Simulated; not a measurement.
**Collinear magnetic orders of EuSe**

Wanted: the moments of EuSe and the energy of each order that was tried.

Program: an electronic-structure code. Level of theory: PBEsol with U = 6 eV on Eu f; plane-wave spin-polarised DFT, collinear, default PAW files, self-consistent single point. Results are calculated unless marked as measured.

## Step 1: Starting point

The structure is cubic, space group Fm-3m (No. 225). The conventional cell has a = 6.191 Å, b = 6.191 Å, c = 6.191 Å, α = 90.00°, β = 90.00°, γ = 90.00°. Nearest to Eu lie 6 Se at 3.10 Å. Se has 6 Eu at 3.10 Å nearest. Farther neighbours and most contacts between anions are not listed.

Coordinates:

```cif
data_structure
_symmetry_space_group_name_H-M 'P 1'
_symmetry_Int_Tables_number 1
_cell_length_a 4.3777
_cell_length_b 4.3777
_cell_length_c 4.3777
_cell_angle_alpha 60.000
_cell_angle_beta 60.000
_cell_angle_gamma 60.000
_cell_volume 59.32
loop_
_atom_site_label
_atom_site_type_symbol
_atom_site_fract_x
_atom_site_fract_y
_atom_site_fract_z
_atom_site_occupancy
Eu1 Eu 0.00000 0.00000 0.00000 1
Se2 Se 0.50000 0.50000 0.50000 1
```

## Step 2: Run 1 (ferro +)

The first start has every moment pointing the same way.

Contents of input.yaml:

```yaml
crystal:
  lattice:
    - [0.0, 3.0955, 3.0955]
    - [3.0955, 0.0, 3.0955]
    - [3.0955, 3.0955, 0.0]
  atoms:
    - { symbol: Eu, position: [0.0, 0.0, 0.0], spin: 7.0 }
    - { symbol: Se, position: [0.5, 0.5, 0.5] }
magnetization:
  spin_polarized: true
kpoints:
  mp_grid: { grid: [8, 8, 8] }
hamiltonian:
  xc: pbesol
  hubbard:
    sites: [{ species: Eu, l: f, u_eff: 6.0 }]
    projectors: ortho-atomic
scf:
  occupations: { method: fermi_dirac, width: 0.05 }
  lower_state_search: "off"
checkpoint:
  write: ground.run
  compress: false
  write_wavefunctions: false
  write_every: 100000
```

Started as:

```console
dft run input.yaml --threads 4 --pin off --max-ram 8192MiB --backend cpu --events-out ev --progress --plain --runs-dir out
```

Numbers of over 12 decimals in the logs are rounded to 6 here.

The program printed:

```text
Engine: dft, aarch64-unknown-linux-gnu
Pseudopotentials: kind: paw
Pseudopotential: Eu, paw, valence charge 17, recommended cutoff 420 eV (normal), Eu.paw
Pseudopotential: Se, paw, valence charge 16, recommended cutoff 420 eV (normal), Se.paw
Functional definition: PBEsol
  exchange = pbesol_x
  correlation = pbesol_c
Crystal: 2 atoms, lattice volume = 59.323 Å³
Basis set: ecut = 420 eV, 1211 PW (Γ)
Bands: 24, of which v1, the nominal top of the filled ones, is band 17 counted from 1 (16 counted from 0)
Symmetry: 48 space group operations
Space group: Fm-3m (ITA 225), of the structure as read, at distance tolerance 3.9e-5 Å
Magnetic group: BNS 225.116 (UNI 1618), of the structure as read, at distance tolerance 3.9e-5 Å
k-points: 29 of 512
Non-local potential: Eu, projectors of the file, l = 0: 3, l = 1: 2, l = 2: 2, l = 3: 3
Non-local potential: Se, projectors of the file, l = 0: 2, l = 1: 2, l = 2: 3, l = 3: 1
PAW form: soft (Blöchl's): semilocal exchange-correlation on the pseudo side does not see the compensation charge
PAW frozen core: Eu, regenerated for the run's functional, and the local potential with it (the file was generated under x = pbe(κ = 0.804, μ = 0.219515), c = pbe(β = 0.066725))
PAW frozen core: Se, regenerated for the run's functional, and the local potential with it (the file was generated under x = pbe(κ = 0.804, μ = 0.219515), c = pbe(β = 0.066725))
PAW one-centre angular grid: Eu, 590 points (default); XC on 64 Gauss nodes
PAW one-centre angular grid: Se, 590 points (default); XC on 64 Gauss nodes
Initial density: superposition of atomic densities (chi_scale 0.1, normalization cell)
Starting moments: Σ|m| = 7 μB on 1 of 2 sites
Initial wavefunctions: pseudopotential atomic-orbital guess
Functional: x = pbesol(κ = 0.804, μ = 0.123457), c = pbesol(β = 0.046)
SCF iter   1: F=—  HF=-14090.669983 eV  |F-HF|=—  |Δ(HF+E_count)|=         —  Δρ=2.70e-1 (↑2.70e-1 ↓2.01e-1)  dr2=2.86e0  dr2_m=3.00e1  M=7.000 μB ∫|m|=7.297 μB  β_m=1.00  ethr=3.10e-3  ⟨swp⟩=5.9  Hψ=5442  notcnv=0
preconditioner: auto → none  [insulator: Δε(μ)=1.159 eV  Ē_g=12.983 eV  σ=0.050 eV  W_gap=1.00  n_scr=14 (ndim 8)  ℏωp=22.1 eV  f_vac=0.000  D(μ)=0.00/eV (n_scr^D=0)  ε∞_Penn≈3.9]
SCF iter   2: F=—  HF=-14084.065920 eV  |F-HF|=—  |Δ(HF+E_count)|=    6.60e0  Δρ=3.59e-2 (↑3.59e-2 ↓2.03e-2)  dr2=2.75e-1  dr2_m=3.80e-1  M=7.000 μB ∫|m|=7.188 μB  β_m=1.00  ethr=3.10e-3  ⟨swp⟩=3.4  Hψ=3468  notcnv=0  defer=103
SCF iter   3: F=—  HF=-14086.445948 eV  |F-HF|=—  |Δ(HF+E_count)|=    2.38e0  Δρ=1.04e-2 (↑1.04e-2 ↓3.87e-3)  dr2=5.34e-2  dr2_m=1.14e-2  M=7.000 μB ∫|m|=7.162 μB  β_m=1.00  ethr=8.34e-4  ⟨swp⟩=3.5  Hψ=2786  notcnv=0  defer=103
SCF iter   4: F=—  HF=-14089.618026 eV  |F-HF|=—  |Δ(HF+E_count)|=    3.17e0  Δρ=4.64e-3 (↑3.99e-3 ↓4.64e-3)  dr2=8.00e-3  dr2_m=6.56e-3  M=7.000 μB ∫|m|=7.150 μB  β_m=0.30  ethr=1.62e-4  ⟨swp⟩=3.6  Hψ=2725  notcnv=0  defer=100
Mixer restart at iter 4: flushing history
spin-set hold released at iteration 4 (site moments contracting): the magnetisation degrees of freedom join the quasi-Newton model from the next iteration; the mixer history was flushed
SCF iter   5: F=—  HF=-14091.118782 eV  |F-HF|=—  |Δ(HF+E_count)|=    1.50e0  Δρ=5.93e-3 (↑3.36e-3 ↓5.93e-3)  dr2=9.73e-3  dr2_m=8.69e-3  M=7.000 μB ∫|m|=7.144 μB  β_m=0.64  ethr=2.42e-5  ⟨swp⟩=3.1  Hψ=2674  notcnv=0  defer=100
SCF iter   6: F=—  HF=-14092.447768 eV  |F-HF|=—  |Δ(HF+E_count)|=    1.33e0  Δρ=8.68e-3 (↑8.68e-3 ↓7.35e-4)  dr2=3.43e-2  dr2_m=1.14e-2  M=7.000 μB ∫|m|=7.131 μB  β_m=0.54  ethr=2.42e-5  ⟨swp⟩=4.3  Hψ=3487  notcnv=0  defer=98
SCF iter   7: F=—  HF=-14092.433779 eV  |F-HF|=—  |Δ(HF+E_count)|=   1.40e-2  Δρ=1.62e-3 (↑1.28e-3 ↓1.62e-3)  dr2=3.25e-4  dr2_m=1.10e-3  M=7.000 μB ∫|m|=7.137 μB  β_m=0.61  ethr=2.42e-5  ⟨swp⟩=3.3  Hψ=2907  notcnv=0  defer=97
SCF iter   8: F=—  HF=-14092.435691 eV  |F-HF|=—  |Δ(HF+E_count)|=   1.91e-3  Δρ=6.12e-4 (↑6.01e-4 ↓6.12e-4)  dr2=1.12e-4  dr2_m=1.87e-4  M=7.000 μB ∫|m|=7.136 μB  β_m=0.63  ethr=9.84e-7  ⟨swp⟩=3.0  Hψ=2640  notcnv=0  defer=96
SCF iter   9: F=—  HF=-14092.435792 eV  |F-HF|=—  |Δ(HF+E_count)|=   1.02e-4  Δρ=2.05e-4 (↑1.47e-4 ↓2.05e-4)  dr2=3.30e-5  dr2_m=1.32e-5  M=7.000 μB ∫|m|=7.137 μB  β_m=0.56  ethr=3.39e-7  ⟨swp⟩=2.1  Hψ=2253  notcnv=0  defer=96
SCF iter  10: F=—  HF=-14092.435786 eV  |F-HF|=—  |Δ(HF+E_count)|=   6.54e-6  Δρ=5.05e-5 (↑2.76e-5 ↓5.05e-5)  dr2=1.93e-7  dr2_m=8.02e-7  M=7.000 μB ∫|m|=7.137 μB  β_m=0.70  ethr=1.00e-7  ⟨swp⟩=2.1  Hψ=2299  notcnv=0  defer=95
SCF iter  11: F=-14092.435786 eV  HF=-14092.435786 eV  |F-HF|=5.42e-10  |Δ(HF+E_count)|=   5.21e-7  Δρ=3.00e-6 (↑3.00e-6 ↓2.45e-6)  dr2=3.31e-9  dr2_m=2.84e-9  M=7.000 μB ∫|m|=7.137 μB  ethr=3.03e-10  ⟨swp⟩=8.2  Hψ=6369  notcnv=0
SCF 1 converged in 11 iterations: F = -14092.435786 eV  dr2 = 3.31e-9
  greatest PAW one-centre occupation: 1.000 electrons in one spin orbital (limit 2), on the Eu atom at site 0 (counted from 0), in its partial waves of l = 0
SCF converged after 11 iterations
Magnetization: 7.0000 μB (20.0000 up, 13.0000 down)
Absolute magnetization: 7.1326 μB (∫|ρ↑−ρ↓|, with the PAW one-centre terms)
Spin contamination: 0.0089 ħ² per cell (⟨S²⟩ above its minimum at these occupations)
Per-site moments (μB) at R_I (Å): [(6.899237, 1.27689375), (-0.063997, 1.27689375)]
Free energy (F): -14092.435786 eV
Harris-Foulkes:  -14092.435786 eV  (|F-HF|=5.42e-10)
Internal energy: -14092.435778 eV  (E = F + TS)
E sigma→0 (E₀):  -14092.435782 eV
Entropy (-TS):   -0.000009 eV (-0.004 meV/atom)
Fermi energy:    9.522700 eV
--- Per-component energies (eV) ---
  E_band       = -389.129130
  E_kinetic    = 468.747841
  E_local      = -4424.712960  (includes V_loc(G=0)·N_el)
  E_nonlocal   = -108.060192
  E_hartree    = 2003.635347
  E_xc         = -278.709196
  E_vxc        = -299.804200  (∫ρ·V_xc dr)
  E_hubbard    = 0.145772  (on-site DFT+U / exact-exchange correction)
  E_vhub       = -20.621009  (the Hubbard potential's part of the band-sum identity)
  E_paw        = -8159.742465  (= ΣΔE_a)
  E_vpaw       = -11.952354  (= ΣTr[D̂ρ^β])
  E_aug_tail   = -0.000603  (compensation charges beyond the density's cutoff)
  E_ewald      = -3595.334603
  E_core_change = 1.595282  (= ΣΔE_core)
  E_smearing   = -0.000009  (= −TS)
  E_closure    = -0.000000  (closes the sum)
  Σ components = -14092.435786   (vs F -14092.435786, Δ=0.00e0)
Occupation matrices written to <dir>
```

Wall time 1.8 s (4 threads of Arm Neoverse V1, shared host); peak memory 0.39 GiB.

Site moment by atom:

```
atom  site moment (μB)
 Eu1              6.90
 Se2             -0.06
```

The run ends ferromagnetic, with moments up to 6.90 μB.

## Step 3: Run 2 (antiferro q=(0,1/2,1/2) +−)

Wavevectors q are in fractions of the reciprocal vectors of the first cell as typed.

Opposed moments come next; the k mesh has the same density, so that energies compare.

The cell is doubled to 4 atoms to hold this order.

input.yaml, the sections that differ from step 2:

```yaml
crystal:
  lattice:
    - [0.0, 3.0955, 3.0955]
    - [6.191, 0.0, 6.191]
    - [6.191, 3.0955, 3.0955]
  atoms:
    - { symbol: Eu, position: [0.0, 0.0, 0.0], spin: 7.0 }
    - { symbol: Eu, position: [0.0, 0.5, 0.0], spin: -7.0 }
    - { symbol: Se, position: [0.5, 0.0, 0.5] }
    - { symbol: Se, position: [0.5, 0.5, 0.5] }
kpoints:
  mp_grid: { grid: [8, 4, 8] }
output:
  write_density: true
  write_potential: true
  elf: true
  volumetric_format: npy
# magnetization, hamiltonian, scf, checkpoint: as in step 2
```

The program printed:

```text
basis.fft_grid_basis auto: the FFT boxes are laid along the combinations [[1, 0, 0], [-1, 1, 0], [0, -1, 1]] of the cell's own vectors, 4.378, 7.582 and 4.378 Å long. The dense box has 30×54×30 points. Along the cell's own vectors, as sized, it would have 30×60×54, 2.00 times as many. basis.fft_grid_basis: typed keeps the cell's own vectors: state it where this run's energies or levels are differenced outside the eng [...]
[...]
Crystal: 4 atoms, lattice volume = 118.646 Å³
Basis set: ecut = 420 eV, 2373 PW (Γ), FFT grids on a1, −a1+a2, −a2+a3
Bands: 48, of which v1, the nominal top of the filled ones, is band 33 counted from 1 (32 counted from 0)
Symmetry: 16 space group operations
[...]
k-points: 39 of 256
[...]
Starting moments: Σ|m| = 14 μB on 2 of 4 sites
Starting magnetic order: antiferromagnet; a translation exchanges its spin sublattices: spin-degenerate at every k-point
[...]
SCF iter   1: F=—  HF=-28181.514715 eV  |F-HF|=—  |Δ(HF+E_count)|=         —  Δρ=2.38e-1 (↑2.38e-1 ↓2.38e-1)  dr2=5.76e0  dr2_m=6.01e1  M=0.000 μB ∫|m|=14.414 μB  β_m=1.00  ethr=3.10e-3  ⟨swp⟩=6.1  Hψ=6646  notcnv=0  defer=19
[...]
spin=Collinear: Resta preconditioning applied to the charge; magnetization (m = ρ↑ − ρ↓) channel mixes plain (no charge-response kernel on spin).
SCF iter   2: F=—  HF=-28167.164115 eV  |F-HF|=—  |Δ(HF+E_count)|=    1.44e1  Δρ=3.65e-2 (↑3.65e-2 ↓3.65e-2)  dr2=1.38e0  dr2_m=1.11e0  M=0.000 μB ∫|m|=14.226 μB  β_m=1.00  ethr=3.10e-3  ⟨swp⟩=3.2  Hψ=4457  notcnv=0  defer=329
[...]
SCF iter  15: F=-28184.861505 eV  HF=-28184.861505 eV  |F-HF|=5.91e-9  |Δ(HF+E_count)|=   1.49e-6  Δρ=1.24e-6 (↑1.24e-6 ↓1.24e-6)  dr2=4.24e-9  dr2_m=6.05e-10  M=0.000 μB ∫|m|=14.127 μB  ethr=1.52e-10  ⟨swp⟩=5.9  Hψ=7393  notcnv=0
SCF 1 converged in 15 iterations: F = -28184.861505 eV  dr2 = 4.24e-9
[...]
SCF converged after 15 iterations
Magnetization: 0.0000 μB (33.0000 up, 33.0000 down)
Absolute magnetization: 14.1250 μB (∫|ρ↑−ρ↓|, with the PAW one-centre terms)
[...]
Per-site moments (μB) at R_I (Å): [(6.895411, 1.27689375), (-6.895411, 1.27689375), (0.022326, 1.27689375), (-0.022326, 1.27689375)]
Free energy (F): -28184.861505 eV
[...]
Internal energy: -28184.861504 eV  (E = F + TS)
E sigma→0 (E₀):  -28184.861505 eV
Entropy (-TS):   -0.000001 eV (-0.000 meV/atom)
Fermi energy:    9.511732 eV
[...]
--- Band table (eV; the first three rows and the last of 78) ---
  k-point 0 ↑: bands = [... 29 lower, 8.3495, 8.8941, 8.9703, 8.9703, 10.0443, 11.1216, 11.9044, 11.9044, ... 11 higher]
  k-point 1 ↑: bands = [... 29 lower, 8.2767, 8.5191, 8.6786, 8.7393, 10.5303, 11.6766, 12.1553, 12.2018, ... 11 higher]
  k-point 2 ↑: bands = [... 29 lower, 8.1694, 8.2175, 8.3220, 8.3811, 11.5153, 12.0182, 12.8018, 12.8824, ... 11 higher]
  k-point 38 ↓: bands = [... 29 lower, 8.1218, 8.1218, 8.1268, 8.2776, 12.3292, 12.3292, 12.9568, 12.9568, ... 11 higher]
Occupation matrices written to <dir>
```

It took 7.3 s on 4 threads; peak memory 0.72 GiB.

Site moment by atom:

```
atom  site moment (μB)
 Eu1              6.90
 Eu2             -6.90
 Se3              0.02
 Se4             -0.02
```

The run ends antiferromagnetic, with moments up to 6.90 μB, 2.52 meV an atom above the first run in free energy.

## Step 4: Start 3: antiferro q=(0,0,1/2) +−

A self-consistent run from these starting moments shows which magnetic state they lead to.

The cell is doubled to 4 atoms to hold this order.

This run holds the same structure in another cell (b 8.755 → 4.378 Å, c 7.582 → 8.755 Å, α 30.0 → 60.0°, β 54.7 → 60.0°).

input.yaml, the sections that differ from step 3:

```yaml
crystal:
  lattice:
    - [0.0, 3.0955, 3.0955]
    - [3.0955, 0.0, 3.0955]
    - [6.191, 6.191, 0.0]
  atoms:
    - { symbol: Eu, position: [0.0, 0.0, 0.0], spin: 7.0 }
    - { symbol: Eu, position: [0.0, 0.0, 0.5], spin: -7.0 }
    - { symbol: Se, position: [0.5, 0.5, 0.25] }
    - { symbol: Se, position: [0.5, 0.5, 0.75] }
kpoints:
  mp_grid: { grid: [8, 8, 4] }
# magnetization, hamiltonian, scf, checkpoint: as in step 3
# output: removed
```

The program printed:

```text
[...]
Crystal: 4 atoms, lattice volume = 118.646 Å³
Basis set: ecut = 420 eV, 2381 PW (Γ)
Bands: 48, of which v1, the nominal top of the filled ones, is band 33 counted from 1 (32 counted from 0)
Symmetry: 12 space group operations
[...]
k-points: 35 of 256
[...]
Starting moments: Σ|m| = 14 μB on 2 of 4 sites
[...]
Per-site moments (μB) at R_I (Å): [(6.904495, 1.27689375), (-6.904495, 1.27689375), (3.9070368135893814e-18, 1.27689375), (-2.4929926665968044e-17, 1.27689375)]
Free energy (F): -28184.868971 eV
[...]
Internal energy: -28184.868971 eV  (E = F + TS)
E sigma→0 (E₀):  -28184.868971 eV
Entropy (-TS):   -0.000000 eV (-0.000 meV/atom)
Fermi energy:    9.486028 eV
[...]
Occupation matrices written to <dir>
[key lines of the parts left out:]
SCF converged after 13 iterations
Magnetization: 0.0000 μB (33.0000 up, 33.0000 down)
```

The job ended after 5.5 s (4 threads; peak memory 0.71 GiB; 21 s of CPU time).

Site moment by atom:

```
atom  site moment (μB)
 Eu1              6.90
 Eu2             -6.90
 Se3              0.00
 Se4              0.00
```

The run ends antiferromagnetic, with moments up to 6.90 μB, 0.650 meV an atom above the first run in free energy.

## Step 5: Ranking

Lowest of the starts tried; no proof of the ground state. Ranking, by row:

```
               typed order        final state  order kept  energy over the lowest (meV an atom)  energy (meV a magnetic atom)  largest moment (μB)  net moment (μB a cell)  atoms
                   ferro +      ferromagnetic         yes                                     0                             0                6.899                       7      2
  antiferro q=(0,0,1/2) +-  antiferromagnetic         yes                                  0.65                         1.301                6.904                       0      4
antiferro q=(0,1/2,1/2) +-  antiferromagnetic         yes                                 2.517                         5.034                6.895                       0      4
```

## Step 6: Against a Heisenberg model

Couplings from a run on the lowest state (constrained moments), the nearest shells, then any above a tenth of the largest J:

```
 pair  distance (Å)  mean J (meV)  range within the shell (meV)
Eu–Eu          4.38         0.325                             0
Eu–Eu          6.19        -0.181                             0
Eu–Eu          7.58        6.0e-4                             0
Eu–Eu          8.76       0.00442                             0
Eu–Eu          9.79       -6.0e-4                             0
```

With E = −Σ J e·e over ordered pairs, summed pair by pair out to 10.72 Å, the orders cost (meV a magnetic atom):

```
               typed order  self-consistent  from the couplings
                   ferro +              0.0                 0.0
  antiferro q=(0,0,1/2) +-              1.3                 1.7
antiferro q=(0,1/2,1/2) +-              5.0                 5.2
```

## Step 7: What came out

```yaml
lowest_state_found: ferromagnetic (typed ferro +)
largest_site_moment_in_that_state: 6.90 μB
net_moment_a_cell_in_that_state: 7 μB
next_state: antiferromagnetic, 1.30 meV a magnetic atom higher
```

Of the runs that finished, the ferromagnetic state from the start «ferro +» lies lowest, with moments up to 6.90 μB, 1.3 meV a magnetic atom below the next, an antiferromagnetic state. The two lowest states lie so close that the mesh, the functional or spin–orbit coupling could swap them. The moments on Eu change by no more than 1 % between the orders, so they keep their size. The couplings rank the orders as the self-consistent runs do; the largest miss is 0.434 meV, on an order at 1.30 meV.

Caveats: Only 3 distinct collinear end states were compared; further patterns, canted and longer-period orders are not in the ranking. The cell is a database entry; whether it is the phase that this substance takes at low temperature was not checked, so the results belong to this structure alone. The program's own search for lower states was off in the run that this rests on. The 4f shell is half filled, so it carries no orbital moment to first order.

[Logs and program files are shortened in this print: banners, set-up blocks, solver, clock and traceback lines can be left out without a mark of their own.]

[Logs are printed without paths, hosts, clocks, repeated set-up lines and the standing remarks that a program may print on its own settings, such as how far it seeks lower states.]

[Hosts, paths, dates, database ids (printed as entryN), source tags and the programs' standing remarks are cut or masked in the printed files.]

[Where a cell is said to come from a database of computed structures, the database is the Materials Project.]
